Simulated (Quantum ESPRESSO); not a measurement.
# BP (F-43m): modes at Γ and the response to a field

Aim: the zone-centre modes of BP (F-43m).

Method: DFT LDA, scalar-relativistic, plane waves, GBRV ultrasoft pseudopotentials, in Quantum ESPRESSO 7.5.

**What experiment says.**

“Thermal expansion coefficients of high thermal conducting BAs and BP materials” (2019, arxiv:1906.04101) reports for BP, zinc blende, by single-crystal XRD (Mo K-alpha) (metal-flux-grown single crystal, 100 K): lattice constant a (cubic a at 100 K) 4.5383 ± 0.0008 Å.

For BP, zinc blende (synthetic BP; powder or crystal not specified, 300 K), “Boron phosphide under pressure: in situ study by Raman scattering and X-ray diffraction” (2015, arxiv:1505.05714) gives, by Raman scattering, 514.5 nm, backscattering: Raman mode (TO at Gamma (T2), ambient spectrum) 794 cm⁻¹ [very weak band; the pressure fit in the same paper quotes about 797 cm-1].

### Step 1. The structure

The structure is cubic, space group F-43m (No. 216). The conventional cell has a = 4.538 Å, b = 4.538 Å, c = 4.538 Å, α = 90.00°, β = 90.00°, γ = 90.00°. Nearest to B lie 4 P at 1.97 Å. P has 4 B at 1.97 Å nearest. Farther neighbours are not listed.

Coordinates:

```cif
data_structure
_symmetry_space_group_name_H-M 'P 1'
_symmetry_Int_Tables_number 1
_cell_length_a 3.2089
_cell_length_b 3.2089
_cell_length_c 3.2089
_cell_angle_alpha 60.000
_cell_angle_beta 60.000
_cell_angle_gamma 60.000
_cell_volume 23.36
loop_
_atom_site_label
_atom_site_type_symbol
_atom_site_fract_x
_atom_site_fract_y
_atom_site_fract_z
_atom_site_occupancy
B1 B 0.00000 0.00000 0.00000 1
P2 P 0.25000 0.25000 0.25000 1
```

### Step 2. A probe with smearing

A cheap run with smearing and empty bands tells whether the crystal has a gap, which decides between fixed occupations and smearing later on.

Input file probe.in:

```
&CONTROL
  calculation = 'scf'
  prefix      = 'x'
  outdir      = './tmp'
  pseudo_dir  = './pseudo'
  tprnfor     = .true.
  tstress     = .true.
  verbosity   = 'high'
/
&SYSTEM
  ibrav       = 2
  celldm(1)   = 8.57557715
  nat         = 2
  ntyp        = 2
  ecutwfc     = 50.0
  ecutrho     = 400.0
  occupations = 'smearing'
  smearing    = 'gaussian'
  degauss     = 0.01
/
&ELECTRONS
  conv_thr         = 1.0d-07
  mixing_beta      = 0.7
  electron_maxstep = 100
/
ATOMIC_SPECIES
 B      10.8100  B.upf
 P      30.9738  P.upf
ATOMIC_POSITIONS crystal
 B      0.000000000   0.000000000   0.000000000
 P      0.250000000   0.250000000   0.250000000
K_POINTS automatic
 6 6 6 0 0 0
```

On the command line:

```console
> OMP_NUM_THREADS=1 mpirun -n 4 pw.x -nk 4 -in probe.in > probe.out
```

What it wrote:

```text
[banners, grids, parts of the stress and lines that vanish by symmetry left out]
Program PWSCF v.7.5
     bravais-lattice index     =            2
     lattice parameter (alat)  =       8.5756  a.u.
[...]
kinetic-energy cutoff     =      50.0000  Ry
     charge density cutoff     =     400.0000  Ry
     scf convergence threshold =      1.0E-07
[...]
Exchange-correlation=  SLA  PZ   NOGX NOGC
                           (   1   1   0   0   0   0   0)
[...]
24 Sym. Ops. (no inversion) found
[...]
(     0          1          0      )
                  (     0          0          1      )
[...]
(  0.0000000  1.0000000  0.0000000 )
                  (  0.0000000  0.0000000  1.0000000 )
[...]
(     1          0         -1      )
                  (     0          0         -1      )
[...]
(  0.0000000  1.0000000  0.0000000 )
[...]
(    -1          0          1      )
                  (    -1          0          0      )
[...]
(  0.0000000  0.0000000  1.0000000 )
                  (  0.0000000 -1.0000000  0.0000000 )
[...]
number of k points=    16  Gaussian smearing, width (Ry)=  0.0100
[...]
End of self-consistent calculation
[...]
the Fermi energy is     9.6414 ev
!    total energy              =     -22.00843192 Ry
[...]
convergence has been achieved in   6 iterations
[...]
atom    1 type  1   force =     0.00000000   -0.00000000    0.00000000
     atom    2 type  2   force =     0.00000000    0.00000000   -0.00000000
[...]
Total force =     0.000000     Total SCF correction =     0.000000
[...]
total   stress  (Ry/bohr**3)                   (kbar)     P=      -48.20
[...]
XML data file, charge density, pseudopotentials, collected wavefunctions

   JOB DONE.
```

It took 1.6 s on 4 MPI ranks of Arm Neoverse V2, shared host.

Numbers from this step:

* volume per atom: 11.68 Å³
* pressure: -4.82 GPa
* gap on the k-mesh: 1.297 eV

A gap of 1.3 eV opens on this mesh, so the crystal is taken as an insulator; the start stands at -4.8 GPa.

### Step 3. Relaxing the cell and atoms

The relaxation runs at a cutoff a fifth above that of the response, since stress converges more slowly with the basis than frequencies do. Forces and stress are brought to rest with tight thresholds.

Input file relax.in:

```
&CONTROL
  calculation   = 'vc-relax'
  prefix        = 'x'
  outdir        = './tmp'
  pseudo_dir    = './pseudo'
  tprnfor       = .true.
  tstress       = .true.
  forc_conv_thr = 2.0d-05
  etot_conv_thr = 1.0d-07
  nstep         = 40
/
&SYSTEM
  ibrav       = 2
  celldm(1)   = 8.57557715
  nat         = 2
  ntyp        = 2
  ecutwfc     = 60
  ecutrho     = 480.0
  occupations = 'fixed'
  nbnd        = 6
/
&ELECTRONS
  conv_thr         = 1.0d-11
  mixing_beta      = 0.7
  electron_maxstep = 100
/
&IONS
/
&CELL
  press_conv_thr = 0.2
/
ATOMIC_SPECIES
 B      10.8100  B.upf
 P      30.9738  P.upf
ATOMIC_POSITIONS crystal
 B      0.000000000   0.000000000   0.000000000
 P      0.250000000   0.250000000   0.250000000
K_POINTS automatic
 10 10 10 0 0 0
```

On the command line:

```console
> OMP_NUM_THREADS=1 mpirun -n 4 pw.x -nk 4 -in relax.in > relax.out
```

What it wrote:

```text
[banners, grids, parts of the stress and lines that vanish by symmetry left out]
[banner, memory and clock lines left out]
Program PWSCF v.7.5

[...]
kinetic-energy cutoff     =      60.0000  Ry
     charge density cutoff     =     480.0000  Ry
     scf convergence threshold =      1.0E-11
[...]
energy convergence thresh.=      1.0E-07
     force convergence thresh. =      2.0E-05
     press convergence thresh. =      2.0E-01
     Exchange-correlation=  SLA  PZ   NOGX NOGC
                           (   1   1   0   0   0   0   0)
[...]
24 Sym. Ops. (no inversion) found
[...]
number of k points=    47
[...]
End of self-consistent calculation
[...]
highest occupied, lowest unoccupied level (ev):     9.0129   10.1983
!    total energy              =     -22.00987923 Ry
[...]
convergence has been achieved in  16 iterations
[...]
atom    1 type  1   force =     0.00000000    0.00000000   -0.00000000
     atom    2 type  2   force =     0.00000000    0.00000000    0.00000000
     Total force =     0.000000     Total SCF correction =     0.000000
[...]
total   stress  (Ry/bohr**3)                   (kbar)     P=      -49.71
[...]
number of bfgs steps    =   0
[...]
CELL_PARAMETERS (alat=  8.57557715)
[...]
ATOMIC_POSITIONS (crystal)
B               -0.0000000000       -0.0000000000        0.0000000000
P                0.2500000000        0.2500000000        0.2500000000
[...]
New effective cutoffs (rho, wfc):  486.50   61.02
[...]
End of self-consistent calculation
[...]
highest occupied, lowest unoccupied level (ev):     9.3599   10.5156
!    total energy              =     -22.01066566 Ry
[...]
convergence has been achieved in   9 iterations
[...]
atom    1 type  1   force =    -0.00000000    0.00000000   -0.00000000
     atom    2 type  2   force =     0.00000000    0.00000000    0.00000000
     Total force =     0.000000     Total SCF correction =     0.000000
[...]
total   stress  (Ry/bohr**3)                   (kbar)     P=       -7.91
[...]
number of bfgs steps    =   1
[...]
CELL_PARAMETERS (alat=  8.57557715)
[...]
ATOMIC_POSITIONS (crystal)
B               -0.0000000000       -0.0000000000        0.0000000000
P                0.2500000000        0.2500000000        0.2500000000
[...]
New effective cutoffs (rho, wfc):  488.04   61.22
[...]
End of self-consistent calculation
[...]
highest occupied, lowest unoccupied level (ev):     9.4252   10.5754
!    total energy              =     -22.01068382 Ry
[...]
convergence has been achieved in  10 iterations
[...]
atom    1 type  1   force =    -0.00000000    0.00000000    0.00000000
     atom    2 type  2   force =     0.00000000   -0.00000000   -0.00000000
     Total force =     0.000000     Total SCF correction =     0.000000
[...]
total   stress  (Ry/bohr**3)                   (kbar)     P=        0.34
[...]
number of bfgs steps    =   2
[...]
CELL_PARAMETERS (alat=  8.57557715)
[...]
ATOMIC_POSITIONS (crystal)
B                0.0000000000        0.0000000000        0.0000000000
P                0.2500000000        0.2500000000        0.2500000000
[...]
New effective cutoffs (rho, wfc):  487.97   61.21
[...]
End of self-consistent calculation
[...]
highest occupied, lowest unoccupied level (ev):     9.4225   10.5729
!    total energy              =     -22.01068385 Ry
[...]
convergence has been achieved in   6 iterations
[...]
atom    1 type  1   force =    -0.00000000   -0.00000000    0.00000000
     atom    2 type  2   force =    -0.00000000   -0.00000000   -0.00000000
     Total force =     0.000000     Total SCF correction =     0.000000
[...]
total   stress  (Ry/bohr**3)                   (kbar)     P=       -0.00
[...]
bfgs converged in   4 scf cycles and   3 bfgs steps
[...]
End of BFGS Geometry Optimization
     Final enthalpy           =     -22.0106838548 Ry
     File ./tmp/x.bfgs deleted, as requested
[...]
CELL_PARAMETERS (alat=  8.57557715)
[...]
ATOMIC_POSITIONS (crystal)
B                0.0000000000        0.0000000000        0.0000000000
P                0.2500000000        0.2500000000        0.2500000000
[...]
Final scf calculation at the relaxed structure.
[...]
kinetic-energy cutoff     =      60.0000  Ry
     charge density cutoff     =     480.0000  Ry
     scf convergence threshold =      1.0E-13
[...]
press convergence thresh. =      2.0E-01
     Exchange-correlation=  SLA  PZ   NOGX NOGC
                           (   1   1   0   0   0   0   0)
[...]
24 Sym. Ops. (no inversion) found
[...]
number of k points=    47
[...]
c_bands:  1 eigenvalues not converged
     c_bands:  1 eigenvalues not converged
     c_bands:  1 eigenvalues not converged
[...]
End of self-consistent calculation
[...]
highest occupied, lowest unoccupied level (ev):     9.4225   10.5729
!    total energy              =     -22.01066322 Ry
[...]
convergence has been achieved in  12 iterations
[...]
atom    1 type  1   force =     0.00000000    0.00000000    0.00000000
     atom    2 type  2   force =     0.00000000   -0.00000000   -0.00000000
     Total force =     0.000000     Total SCF correction =     0.000000
[...]
total   stress  (Ry/bohr**3)                   (kbar)     P=       -0.02
[...]
XML data file, charge density, pseudopotentials, collected wavefunctions
```

Wall time 12 s (4 MPI ranks).

The steps of the relaxation:

| step | energy less that of the first step (eV) | largest force (eV/Å) | pressure (GPa) | volume (Å³) |
| --- | --- | --- | --- | --- |
| 1 | 0.0000 | 0.0000 | -4.97 | 23.36 |
| 2 | -0.0107 | 0.0000 | -0.79 | 22.78 |
| 3 | -0.0109 | 0.0000 | 0.03 | 22.67 |
| 4 | -0.0109 | 0.0000 | 0.00 | 22.67 |
| 5 | -0.0107 | 0.0000 | 0.00 | 22.67 |

| conventional cell, symmetrised | before | after | change |
| --- | --- | --- | --- |
| a (Å) | 4.538 | 4.493 | -1.0 % |
| b (Å) | 4.538 | 4.493 | -1.0 % |
| c (Å) | 4.538 | 4.493 | -1.0 % |
| volume (Å³/atom) | 11.68 | 11.34 | -3.0 % |

The relaxed structure:

```
B P
1.0
    -2.24642    0.00000    2.24642
     0.00000    2.24642    2.24642
    -2.24642    2.24642    0.00000
B P
1 1
Direct
  0.00000 0.00000 0.00000
  0.25000 0.25000 0.25000
```

The last row of the table of steps is pw.x's closing run on a basis chosen anew for the final cell, so its energy can jump.

This step gave:

| Item | Value |
| --- | --- |
| volume per atom | 11.34 Å³ |
| pressure | -0.002 GPa |
| gap on the k-mesh | 1.150 eV |

The volume changes by -3.0 % from the cell with which this run began.

### Step 4. Self-consistent run for the response

The response is built on this ground state, so it is converged far tighter than an energy would need. With a gap, occupations are fixed, which also allows the response to an electric field.

Input file scf.in:

```
&CONTROL
  calculation = 'scf'
  prefix      = 'x'
  outdir      = './tmp'
  pseudo_dir  = './pseudo'
  tprnfor     = .true.
  tstress     = .true.
/
&SYSTEM
  ibrav       = 2
  celldm(1)   = 8.49025228
  nat         = 2
  ntyp        = 2
  ecutwfc     = 50.0
  ecutrho     = 400.0
  occupations = 'fixed'
  nbnd        = 6
/
&ELECTRONS
  conv_thr         = 1.0d-12
  mixing_beta      = 0.7
  electron_maxstep = 100
/
ATOMIC_SPECIES
 B      10.8100  B.upf
 P      30.9738  P.upf
ATOMIC_POSITIONS crystal
 B      0.000000000   0.000000000   0.000000000
 P      0.250000000   0.250000000   0.250000000
K_POINTS automatic
 12 12 12 0 0 0
```

On the command line:

```console
> OMP_NUM_THREADS=1 mpirun -n 4 pw.x -nk 4 -in scf.in > scf.out
```

What it wrote:

```text
[banners, grids, parts of the stress and lines that vanish by symmetry left out]
[banner, memory and clock lines left out]
Program PWSCF v.7.5

[...]
kinetic-energy cutoff     =      50.0000  Ry
     charge density cutoff     =     400.0000  Ry
     scf convergence threshold =      1.0E-12
[...]
Exchange-correlation=  SLA  PZ   NOGX NOGC
                           (   1   1   0   0   0   0   0)
[...]
24 Sym. Ops. (no inversion) found
[...]
number of k points=    72
[...]
End of self-consistent calculation
[...]
highest occupied, lowest unoccupied level (ev):     9.4227   10.5672
!    total energy              =     -22.01051145 Ry
[...]
convergence has been achieved in  15 iterations
[...]
atom    1 type  1   force =     0.00000000    0.00000000    0.00000000
     atom    2 type  2   force =    -0.00000000    0.00000000   -0.00000000
     Total force =     0.000000     Total SCF correction =     0.000000
[...]
total   stress  (Ry/bohr**3)                   (kbar)     P=        0.20
[...]
XML data file, charge density, pseudopotentials, collected wavefunctions
```

It took 4 s on 4 MPI ranks.

This step gave:

```
pressure          : 0.02 GPa
gap on the k-mesh : 1.144 eV
```

The cell stands at 0.02 GPa, close enough for phonons.

(Continued in part 2 of 2.)

[Host names and launcher messages were left out of these logs when they were recorded.]

[Logs are printed without paths, hosts, clocks, repeated set-up lines and the standing remarks that a program may print on its own settings, such as how far it seeks lower states.]

[Hosts, paths, dates, database ids (printed as entryN), source tags and the programs' standing remarks are cut or masked in the printed files.]
